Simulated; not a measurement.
**Meshes and cutoff for the phonons of TlCl (Fm-3m)**

Aim: how dense must the meshes and how high the cutoff be for the phonons of TlCl (Fm-3m)?

Program: an electronic-structure code. Level of theory: DFT LDA, scalar-relativistic, plane waves, PAW; PAW set soft_1. Results are calculated unless marked as measured.

Report form: the programs' logs are mostly left out.

### 1. Starting point

The structure is cubic, space group Fm-3m (No. 225). The conventional cell has a = 6.197 Å, b = 6.197 Å, c = 6.197 Å, α = 90.00°, β = 90.00°, γ = 90.00°. Tl has 6 Cl at 3.10 Å nearest. Cl has 6 Tl at 3.10 Å nearest. Farther neighbours and most contacts between anions are not listed.

### 2. Relaxing to small forces for the phonons

Phonons need a cell at rest on their own settings, so the relaxation is repeated with tight tolerances on forces and stress on the k mesh and occupations of the first response run.

Contents of input.yaml:

```yaml
crystal:
  lattice:
    - [0.0, 3.0983648508, 3.0983648508]
    - [3.0983648508, 0.0, 3.0983648508]
    - [3.0983648508, 3.0983648508, 0.0]
  atoms:
    - { symbol: Tl, position: [0.0, 0.0, 0.0] }
    - { symbol: Cl, position: [0.5, 0.5, 0.5] }
kpoints:
  mp_grid: { grid: [8, 8, 8] }
hamiltonian:
  xc: lda
  pseudopotentials: { kind: paw, paw: { folder: soft_1 }, xc_functional: pbe }
scf:
  occupations: { method: fixed }
output:
  forces: true
  stress: true
  eigenvalues: true
relax:
  adjacent_minimum: "off"
  f_tol: 0.001
  max_steps: 60
  cell: { stress_tol: 0.01 }
```

On the command line:

```bash
dft run input.yaml --threads 4 --pin off --max-ram 10240MiB --backend cpu --events-out ev --progress --plain --runs-dir out
```

Wall time 0.92 s (4 threads of Intel Xeon Platinum 8488C (Sapphire Rapids), shared host); peak memory 0.45 GiB; 2.7 s of CPU time.

Little changed from the start: no atom moved by 0.005 Å and no cell edge by 0.1 %.

This step gave:

```yaml
pressure: 3.03e-4 GPa
gap_on_the_k_mesh: 1.734 eV
volume_per_atom: 29.74 Å³
direct_gap_on_mesh: 1.734 eV
```

The forces vanish by symmetry and the pressure is 0.000 GPa, within the tolerances set. The cell now holds 29.74 Å³/atom.

### 3. The dispersion

Stability and thermal properties need the whole zone. Linear response on a 4×4×4 q mesh gives force constants as far as a supercell of that size would, and the tensors from the zone-centre run are typed in so that the long-range dipole term is interpolated apart.

input.yaml, the sections that differ from step 2:

```yaml
output:
  eigenvalues: true
phonons:
  method: dfpt
  qmesh: [4, 4, 4]
  temperatures: { t_max: 1000, t_step: 50 }
  qpath:
    path:
      - [[0.0, 0.0, 0.0], [0.5, 0.0, 0.5], [0.625, 0.25, 0.625]]
      - [[0.375, 0.375, 0.75], [0.0, 0.0, 0.0], [0.5, 0.5, 0.5], [0.5, 0.25, 0.75], [0.5, 0.0, 0.5]]
    npoints: 10
  non_analytic_term:
    high_frequency_dielectric_tensor: [[5.1566, 0.0, 0.0], [0.0, 5.1566, 0.0], [0.0, 0.0, 5.1566]]
    born_effective_charges:
      - { species: Tl, tensor: [[1.9265, 0.0, 0.0], [0.0, 1.9265, 0.0], [0.0, 0.0, 1.9265]] }
      - { species: Cl, tensor: [[-1.9265, 0.0, 0.0], [0.0, -1.9265, 0.0], [0.0, 0.0, -1.9265]] }
    source: "zone-centre run at this cell"
# crystal, kpoints, hamiltonian, scf: as in step 2
# relax: removed
```

Elapsed: 63 s, on 4 threads; peak memory 1.2 GiB; 3.9 min of CPU time.

This step gave:

```yaml
sum_rule_residual_before_enforcement: 1.92e-5 eV/Å²
lowest_frequency_on_the_path: -13.51 cm⁻¹
point_group: m-3m
highest_frequency_on_the_path_or_at_a_solved_wavevector: 167.4 cm⁻¹
highest_optical_mode_at_the_zone_centre_no_lo_to_term: 89.51 cm⁻¹
lowest_optical_zone_centre_mode: 89.51 cm⁻¹
lowest_mode_on_the_q_mesh_acoustic_modes_at_gamma_apart: -13.51 cm⁻¹
```

Frequencies (cm⁻¹) solved at each irreducible wavevector; negative means imaginary. Frequencies by wavevector, by row:

| q in reciprocal lattice units | star | mode 1 | mode 2 | mode 3 | mode 4 | mode 5 | mode 6 |
| --- | --- | --- | --- | --- | --- | --- | --- |
| 0 0 0 | 1 | 0 | 0 | 0 | 89.5 | 89.5 | 89.5 |
| 0 0 0.25 | 8 | 29.9 | 29.9 | 48.1 | 111.8 | 111.8 | 167.4 |
| 0 0 -0.5 | 4 | 38.1 | 38.1 | 71.1 | 128.5 | 128.5 | 164.2 |
| 0 0.25 0.25 | 6 | 12.9 | 12.9 | 58.1 | 88.7 | 88.7 | 146.1 |
| 0 0.25 -0.5 | 24 | 34.1 | 39.9 | 52 | 106.3 | 107.9 | 134.9 |
| 0 0.25 -0.25 | 12 | 19.5 | 37.8 | 63.6 | 85.9 | 126.2 | 154.5 |
| 0 -0.5 -0.5 | 3 | -13.5 | 12.1 | 12.1 | 69.9 | 81.7 | 81.7 |
| 0.25 -0.5 -0.25 | 6 | 17.1 | 17.1 | 50.5 | 77.7 | 77.7 | 138.6 |

Interpolated from a 4×4×4 q mesh, with the LO-TO term (at Γ the limit along the path; where Γ stands inside the path, tables give the limit on arrival). Phonon branches along the path, in cm⁻¹:

| point | branch 1 | branch 2 | branch 3 | branch 4 | branch 5 | branch 6 |
| --- | --- | --- | --- | --- | --- | --- |
| Γ | 0 | 0 | 0 | 90 | 90 | 166 |
| halfway | 13 | 13 | 58 | 89 | 89 | 146 |
| X | -14 | 12 | 12 | 70 | 82 | 82 |
| halfway | 15 | 24 | 30 | 72 | 88 | 98 |
| U | 26 | 34 | 48 | 78 | 104 | 127 |
| jump to K | 26 | 34 | 48 | 78 | 104 | 127 |
| halfway | 18 | 35 | 57 | 92 | 121 | 161 |
| Γ | 0 | 0 | 0 | 90 | 90 | 166 |
| halfway | 30 | 30 | 48 | 112 | 112 | 167 |
| L | 38 | 38 | 71 | 128 | 128 | 164 |
| halfway | 37 | 39 | 59 | 108 | 114 | 150 |
| W | 17 | 17 | 50 | 78 | 78 | 139 |
| halfway | 16 | 18 | 40 | 74 | 83 | 115 |
| X | -14 | 12 | 12 | 70 | 82 | 82 |

Symmetry leaves 8 wavevectors to solve. The lowest mode among them, the acoustic zeros apart, lies at q = (0, -0.5, -0.5) and is imaginary, 13.5i cm⁻¹, so the energy falls along it.

### 4. Another q mesh, q mesh 2×2×2

The q mesh is changed to 2×2×2, to see how far the force constants must reach.

Edit input.yaml of step 3 so:

```diff
@@ -19,3 +19,3 @@
   method: dfpt
-  qmesh: [4, 4, 4]
+  qmesh: [2, 2, 2]
   temperatures: { t_max: 1000, t_step: 50 }
```

Wall time 12 s (4 threads); peak memory 0.71 GiB.

Numbers from this step:

| Quantity | Value |
| --- | --- |
| highest frequency on the path or at a solved wavevector | 166.5 cm⁻¹ |

Frequencies (cm⁻¹) solved at each irreducible wavevector; negative means imaginary. Frequencies by wavevector, by row:

| q in reciprocal lattice units | star | mode 1 | mode 2 | mode 3 | mode 4 | mode 5 | mode 6 |
| --- | --- | --- | --- | --- | --- | --- | --- |
| 0 0 0 | 1 | 0 | 0 | 0 | 89.5 | 89.5 | 89.5 |
| 0 0 -0.5 | 4 | 38.1 | 38.1 | 71.1 | 128.5 | 128.5 | 164.2 |
| 0 -0.5 -0.5 | 3 | -13.5 | 12.1 | 12.1 | 69.9 | 81.7 | 81.7 |

Interpolated from a 2×2×2 q mesh, rough between the solved points, with the LO-TO term (at Γ the limit along the path; where Γ stands inside the path, tables give the limit on arrival). The phonon branches at the labelled points (cm⁻¹):

| point | branch 1 | branch 2 | branch 3 | branch 4 | branch 5 | branch 6 |
| --- | --- | --- | --- | --- | --- | --- |
| Γ | 0 | 0 | 0 | 90 | 90 | 166 |
| halfway | 29 | 29 | 52 | 107 | 107 | 136 |
| X | -14 | 12 | 12 | 70 | 82 | 82 |
| halfway | 20 | 21 | 30 | 76 | 86 | 89 |
| U | 29 | 35 | 48 | 92 | 95 | 107 |
| jump to K | 29 | 35 | 48 | 92 | 95 | 107 |
| halfway | 34 | 34 | 55 | 107 | 118 | 156 |
| Γ | 0 | 0 | 0 | 90 | 90 | 166 |
| halfway | 32 | 32 | 50 | 109 | 109 | 165 |
| L | 38 | 38 | 71 | 128 | 128 | 164 |
| halfway | 36 | 40 | 62 | 112 | 112 | 137 |
| W | 33 | 33 | 45 | 95 | 95 | 102 |
| halfway | 25 | 27 | 36 | 80 | 90 | 92 |
| X | -14 | 12 | 12 | 70 | 82 | 82 |

On this path the spectrum ends at 166 cm⁻¹ (at Γ). A branch goes imaginary (drawn negative), down to -13.5 cm⁻¹ at X, so this structure is not a minimum of the harmonic energy.

### 5. Another q mesh, k-mesh 9×9×9, q mesh 3×3×3

The q mesh is changed to 3×3×3, to see how far the force constants must reach; the k mesh is 9×9×9, against 8×8×8 in the base run, so that the q mesh divides it.

Edit input.yaml of step 4 so:

```diff
@@ -9,3 +9,3 @@
 kpoints:
-  mp_grid: { grid: [8, 8, 8] }
+  mp_grid: { grid: [9, 9, 9] }
 hamiltonian:
@@ -19,3 +19,3 @@
   method: dfpt
-  qmesh: [2, 2, 2]
+  qmesh: [3, 3, 3]
   temperatures: { t_max: 1000, t_step: 50 }
```

Elapsed: 49 s, on 4 threads; peak memory 1.1 GiB; 3 min of CPU time.

Frequencies (cm⁻¹) solved at each irreducible wavevector; negative means imaginary. Frequencies by wavevector, by row:

| q in reciprocal lattice units | star | mode 1 | mode 2 | mode 3 | mode 4 | mode 5 | mode 6 |
| --- | --- | --- | --- | --- | --- | --- | --- |
| 0 0 0 | 1 | 0 | 0 | 0 | 89.5 | 89.5 | 89.5 |
| 0 0 0.3333 | 8 | 34.5 | 34.5 | 60.1 | 120.8 | 120.8 | 166.2 |
| 0 0.3333 0.3333 | 6 | 13.8 | 13.8 | 57.3 | 85.8 | 85.8 | 123 |
| 0 0.3333 -0.3333 | 12 | 19 | 37.4 | 56.8 | 78.6 | 116.3 | 139.6 |

### 6. Another q mesh, k-mesh 12×12×12, q mesh 6×6×6

The q mesh is changed to 6×6×6, to see how far the force constants must reach; the k mesh is 12×12×12, against 8×8×8 in the base run, so that the q mesh divides it.

Edit input.yaml of step 5 so:

```diff
@@ -9,3 +9,3 @@
 kpoints:
-  mp_grid: { grid: [9, 9, 9] }
+  mp_grid: { grid: [12, 12, 12] }
 hamiltonian:
@@ -19,3 +19,3 @@
   method: dfpt
-  qmesh: [3, 3, 3]
+  qmesh: [6, 6, 6]
   temperatures: { t_max: 1000, t_step: 50 }
```

Run time: 9.4 min. Hardware: 4 threads; peak memory 3.2 GiB.

### 7. Side by side

Times are for 4 threads of Intel Xeon Platinum 8488C (Sapphire Rapids), shared host. The series side by side:

| no. | q mesh | k-mesh | lowest frequency on the path (cm⁻¹) | time | memory (GiB) |
| --- | --- | --- | --- | --- | --- |
| 1 | 2×2×2 | 8×8×8 | -13.51 | 12 s | 0.71 |
| 2 | 3×3×3 | 9×9×9 | -47.28 | 49 s | 1.1 |
| 3 | 6×6×6 | 12×12×12 | -13.00 | 9.4 min | 3.2 |

The runs together. The phonon density of states by wavenumber; read off at these points; values in 1/cm⁻¹/cell:

| wavenumber (cm⁻¹) | 2×2×2, 8×8×8 | 3×3×3, 9×9×9 | 6×6×6, 12×12×12 |
| --- | --- | --- | --- |
| -13.0 | 0 | 0.00161 | 0 |
| -9.0 | 1.0e-5 | 0.00649 | 6.0e-5 |
| -3.0 | 4.0e-5 | 0.0072 | 3.3e-4 |
| 1.0 | 7.0e-5 | 0.00796 | 5.8e-4 |
| 7.0 | 4.0e-4 | 0.00895 | 0.00295 |
| 11.0 | 0.00141 | 0.0175 | 0.0089 |
| 17.0 | 0.00659 | 0.0391 | 0.0459 |
| 21.0 | 0.0130 | 0.0439 | 0.0662 |
| 25.0 | 0.0278 | 0.0456 | 0.0550 |
| 31.0 | 0.0969 | 0.0608 | 0.0677 |
| 35.0 | 0.238 | 0.0941 | 0.101 |
| 41.0 | 0.0185 | 0.0141 | 0.0110 |
| 45.0 | 0.0176 | 0.0146 | 0.0172 |
| 51.0 | 0.0317 | 0.0326 | 0.0407 |
| 55.0 | 0.0615 | 0.0391 | 0.0630 |
| 59.0 | 0.0538 | 0.0560 | 0.0474 |
| 65.0 | 0.0221 | 0.0248 | 0.0155 |
| 69.0 | 0.0103 | 0.0109 | 0.00693 |
| 75.0 | 0.00409 | 0.0114 | 0.0100 |
| 79.0 | 0.00538 | 0.0150 | 0.0170 |
| 85.0 | 0.0144 | 0.0415 | 0.0389 |
| 89.0 | 0.0220 | 0.0570 | 0.0483 |
| 95.0 | 0.0477 | 0.0510 | 0.0463 |
| 99.0 | 0.0584 | 0.0425 | 0.0396 |
| 103.0 | 0.0746 | 0.0387 | 0.0374 |
| 105.0 | 0.0945 | 0.0379 | 0.0369 |
| 109.0 | 0.0857 | 0.0367 | 0.0371 |
| 113.0 | 0.0695 | 0.0367 | 0.0391 |
| 119.0 | 0.0624 | 0.0384 | 0.0450 |
| 123.0 | 0.0355 | 0.0410 | 0.052 |
| 129.0 | 0.0129 | 0.0242 | 0.00992 |
| 133.0 | 0.0132 | 0.0110 | 0.0125 |
| 137.0 | 0.0138 | 0.0145 | 0.0198 |
| 143.0 | 0.0149 | 0.0223 | 0.0242 |
| 147.0 | 0.0158 | 0.0187 | 0.0231 |
| 153.0 | 0.0177 | 0.0184 | 0.0237 |
| 157.0 | 0.0191 | 0.0200 | 0.0249 |
| 163.0 | 0.0227 | 0.0279 | 0.0272 |
| 167.0 | 5.3e-4 | 0.0399 | 0.0163 |

The partial phonon density of states, Cl has structure finer than the step of the table below, so its rows give means over 5 cm⁻¹, whole bins alone (the curve runs from -10 to 181 cm⁻¹). Peaks (cm⁻¹: height): 2×2×2, 8×8×8 108.0: 0.0833; 3×3×3, 9×9×9 18.9: 0.00941, 91.1: 0.0523, 121.2: 0.0417, 165.7: 0.0347; 6×6×6, 12×12×12 20.1: 0.0125, 92.3: 0.0467, 122.4: 0.0521, 140.5: 0.0263.

The runs together, line Cl. Table of partial phonon density of states, Cl by wavenumber; means over each step; values in 1/cm⁻¹/cell:

| wavenumber (cm⁻¹) | 2×2×2, 8×8×8 | 3×3×3, 9×9×9 | 6×6×6, 12×12×12 |
| --- | --- | --- | --- |
| -5 | 2.1e-6 | 7.6e-4 | 4.8e-4 |
| 0 | 9.5e-5 | 6.2e-4 | 2.3e-4 |
| 5 | 2.7e-4 | 0.00169 | 2.6e-4 |
| 10 | 2.7e-4 | 0.00378 | 0.00179 |
| 15 | 7.9e-4 | 0.00660 | 0.00662 |
| 20 | 0.00208 | 0.00841 | 0.0118 |
| 25 | 0.00419 | 0.00618 | 0.00875 |
| 30 | 0.00690 | 0.00592 | 0.00548 |
| 35 | 0.00852 | 0.00394 | 0.00543 |
| 40 | 0.00423 | 0.00214 | 0.00231 |
| 45 | 0.00159 | 0.00132 | 0.00152 |
| 50 | 0.00182 | 0.00165 | 0.00229 |
| 55 | 0.00195 | 0.00207 | 0.00303 |
| 60 | 0.00120 | 0.00180 | 0.00214 |
| 65 | 4.0e-4 | 9.1e-4 | 8.2e-4 |
| 70 | 8.4e-4 | 0.00263 | 0.00191 |
| 75 | 0.00255 | 0.00670 | 0.00677 |
| 80 | 0.00532 | 0.0124 | 0.0167 |
| 85 | 0.0121 | 0.0325 | 0.0312 |
| 90 | 0.0233 | 0.0505 | 0.0421 |
| 95 | 0.0417 | 0.0440 | 0.0387 |
| 100 | 0.0587 | 0.0378 | 0.0350 |
| 105 | 0.0777 | 0.0344 | 0.0333 |
| 110 | 0.0775 | 0.0347 | 0.0358 |
| 115 | 0.0624 | 0.0350 | 0.0373 |
| 120 | 0.0539 | 0.0400 | 0.0465 |
| 125 | 0.0273 | 0.0366 | 0.0464 |
| 130 | 0.0164 | 0.0223 | 0.0183 |
| 135 | 0.0132 | 0.0137 | 0.0157 |
| 140 | 0.0127 | 0.0196 | 0.0246 |
| 145 | 0.0166 | 0.0189 | 0.0231 |
| 150 | 0.0142 | 0.0192 | 0.0227 |
| 155 | 0.0186 | 0.0183 | 0.0234 |
| 160 | 0.0183 | 0.0231 | 0.0245 |
| 165 | 0.0118 | 0.0315 | 0.0192 |
| 170 | 9.2e-4 | 0.0105 | 0.00391 |
| 175 | 2.0e-6 | 2.2e-4 | 4.2e-5 |

### 8. Another k mesh, k-mesh 2×2×2, q mesh 2×2×2

The k mesh is changed to 2×2×2 on a small fixed q mesh, to find the coarsest that serves.

input.yaml, the sections that differ from step 6:

```yaml
kpoints:
  mp_grid: { grid: [2, 2, 2] }
phonons:
  method: dfpt
  dielectric: true
  rigid_motions: translations
  qmesh: [2, 2, 2]
  temperatures: { t_max: 1000, t_step: 50 }
  qpath:
    path:
      - [[0.0, 0.0, 0.0], [0.5, 0.0, 0.5], [0.625, 0.25, 0.625]]
      - [[0.375, 0.375, 0.75], [0.0, 0.0, 0.0], [0.5, 0.5, 0.5], [0.5, 0.25, 0.75], [0.5, 0.0, 0.5]]
    npoints: 10
# crystal, hamiltonian, scf, output: as in step 6
```

Run time: 6.2 s. Hardware: 4 threads; peak memory 0.61 GiB.

The run finished; it serves as a test, and its numbers are not taken as the result.

### 9. Another k mesh, k-mesh 4×4×4, q mesh 2×2×2

The k mesh is changed to 4×4×4 on a small fixed q mesh, to find the coarsest that serves.

Edit input.yaml of step 8 so:

```diff
@@ -9,3 +9,3 @@
 kpoints:
-  mp_grid: { grid: [2, 2, 2] }
+  mp_grid: { grid: [4, 4, 4] }
 hamiltonian:
```

It took 7.7 s on 4 threads; peak memory 0.57 GiB; 26 s of CPU time.

The run finished; it serves as a test, and its numbers are not taken as the result.

### 10. Another k mesh, k-mesh 6×6×6, q mesh 2×2×2

The k mesh is changed to 6×6×6 on a small fixed q mesh, to find the coarsest that serves.

Edit input.yaml of step 9 so:

```diff
@@ -9,3 +9,3 @@
 kpoints:
-  mp_grid: { grid: [4, 4, 4] }
+  mp_grid: { grid: [6, 6, 6] }
 hamiltonian:
```

Run time: 11 s. Hardware: 4 threads; peak memory 0.64 GiB; 37 s of CPU time.

The highest optical mode at the zone centre (no LO-TO term) is 89.3 cm⁻¹, -0.2 cm⁻¹ against the base run.

The log warns of the k mesh: “the force constants stand on the 6×6×6 k-mesh, whose period is 13.17 times the interband length at k = (0.0000, 0.0000, -0.5000), direct gap 1.733 eV, under 14: take them and everything formed from them as unconverged”.

### 11. Another k mesh, q mesh 2×2×2

The k mesh is changed to 8×8×8 on a small fixed q mesh, to find the coarsest that serves.

Edit input.yaml of step 10 so:

```diff
@@ -9,3 +9,3 @@
 kpoints:
-  mp_grid: { grid: [6, 6, 6] }
+  mp_grid: { grid: [8, 8, 8] }
 hamiltonian:
```

Run time: 17 s. Hardware: 4 threads; peak memory 0.77 GiB.

Frequencies (cm⁻¹) solved at each irreducible wavevector; negative means imaginary. Frequencies by wavevector, by row:

| q in reciprocal lattice units | star | mode 1 | mode 2 | mode 3 | mode 4 | mode 5 | mode 6 |
| --- | --- | --- | --- | --- | --- | --- | --- |
| 0 0 0 | 1 | 0 | 0 | 0 | 89.5 | 89.5 | 89.5 |
| 0 0 -0.5 | 4 | 38.1 | 38.1 | 71.1 | 128.5 | 128.5 | 164.2 |
| 0 -0.5 -0.5 | 3 | -13.5 | 12.1 | 12.1 | 69.9 | 81.7 | 81.7 |

The highest optical mode at the zone centre (no LO-TO term) is 89.5 cm⁻¹, +0.0 cm⁻¹ against the base run.

### 12. Another k mesh, k-mesh 12×12×12, q mesh 2×2×2

The k mesh is changed to 12×12×12 on a small fixed q mesh, to find the coarsest that serves.

Edit input.yaml of step 11 so:

```diff
@@ -9,3 +9,3 @@
 kpoints:
-  mp_grid: { grid: [8, 8, 8] }
+  mp_grid: { grid: [12, 12, 12] }
 hamiltonian:
```

It took 42 s on 4 threads; peak memory 1.4 GiB.

Frequencies (cm⁻¹) solved at each irreducible wavevector; negative means imaginary. Frequencies by wavevector, by row:

| q in reciprocal lattice units | star | mode 1 | mode 2 | mode 3 | mode 4 | mode 5 | mode 6 |
| --- | --- | --- | --- | --- | --- | --- | --- |
| 0 0 0 | 1 | 0 | 0 | 0 | 89.5 | 89.5 | 89.5 |
| 0 0 -0.5 | 4 | 38.1 | 38.1 | 71.1 | 128.5 | 128.5 | 164.2 |
| 0 -0.5 -0.5 | 3 | -13 | 12.2 | 12.2 | 69.9 | 81.7 | 81.7 |

The highest optical mode at the zone centre (no LO-TO term) is 89.5 cm⁻¹, +0.0 cm⁻¹ against the base run.

(Continued in part 2 of 2.)

[Logs are printed without paths, hosts, clocks, repeated set-up lines and the standing remarks that a program may print on its own settings, such as how far it seeks lower states.]

[Hosts, paths, dates, database ids (printed as entryN), source tags and the programs' standing remarks are cut or masked in the printed files.]
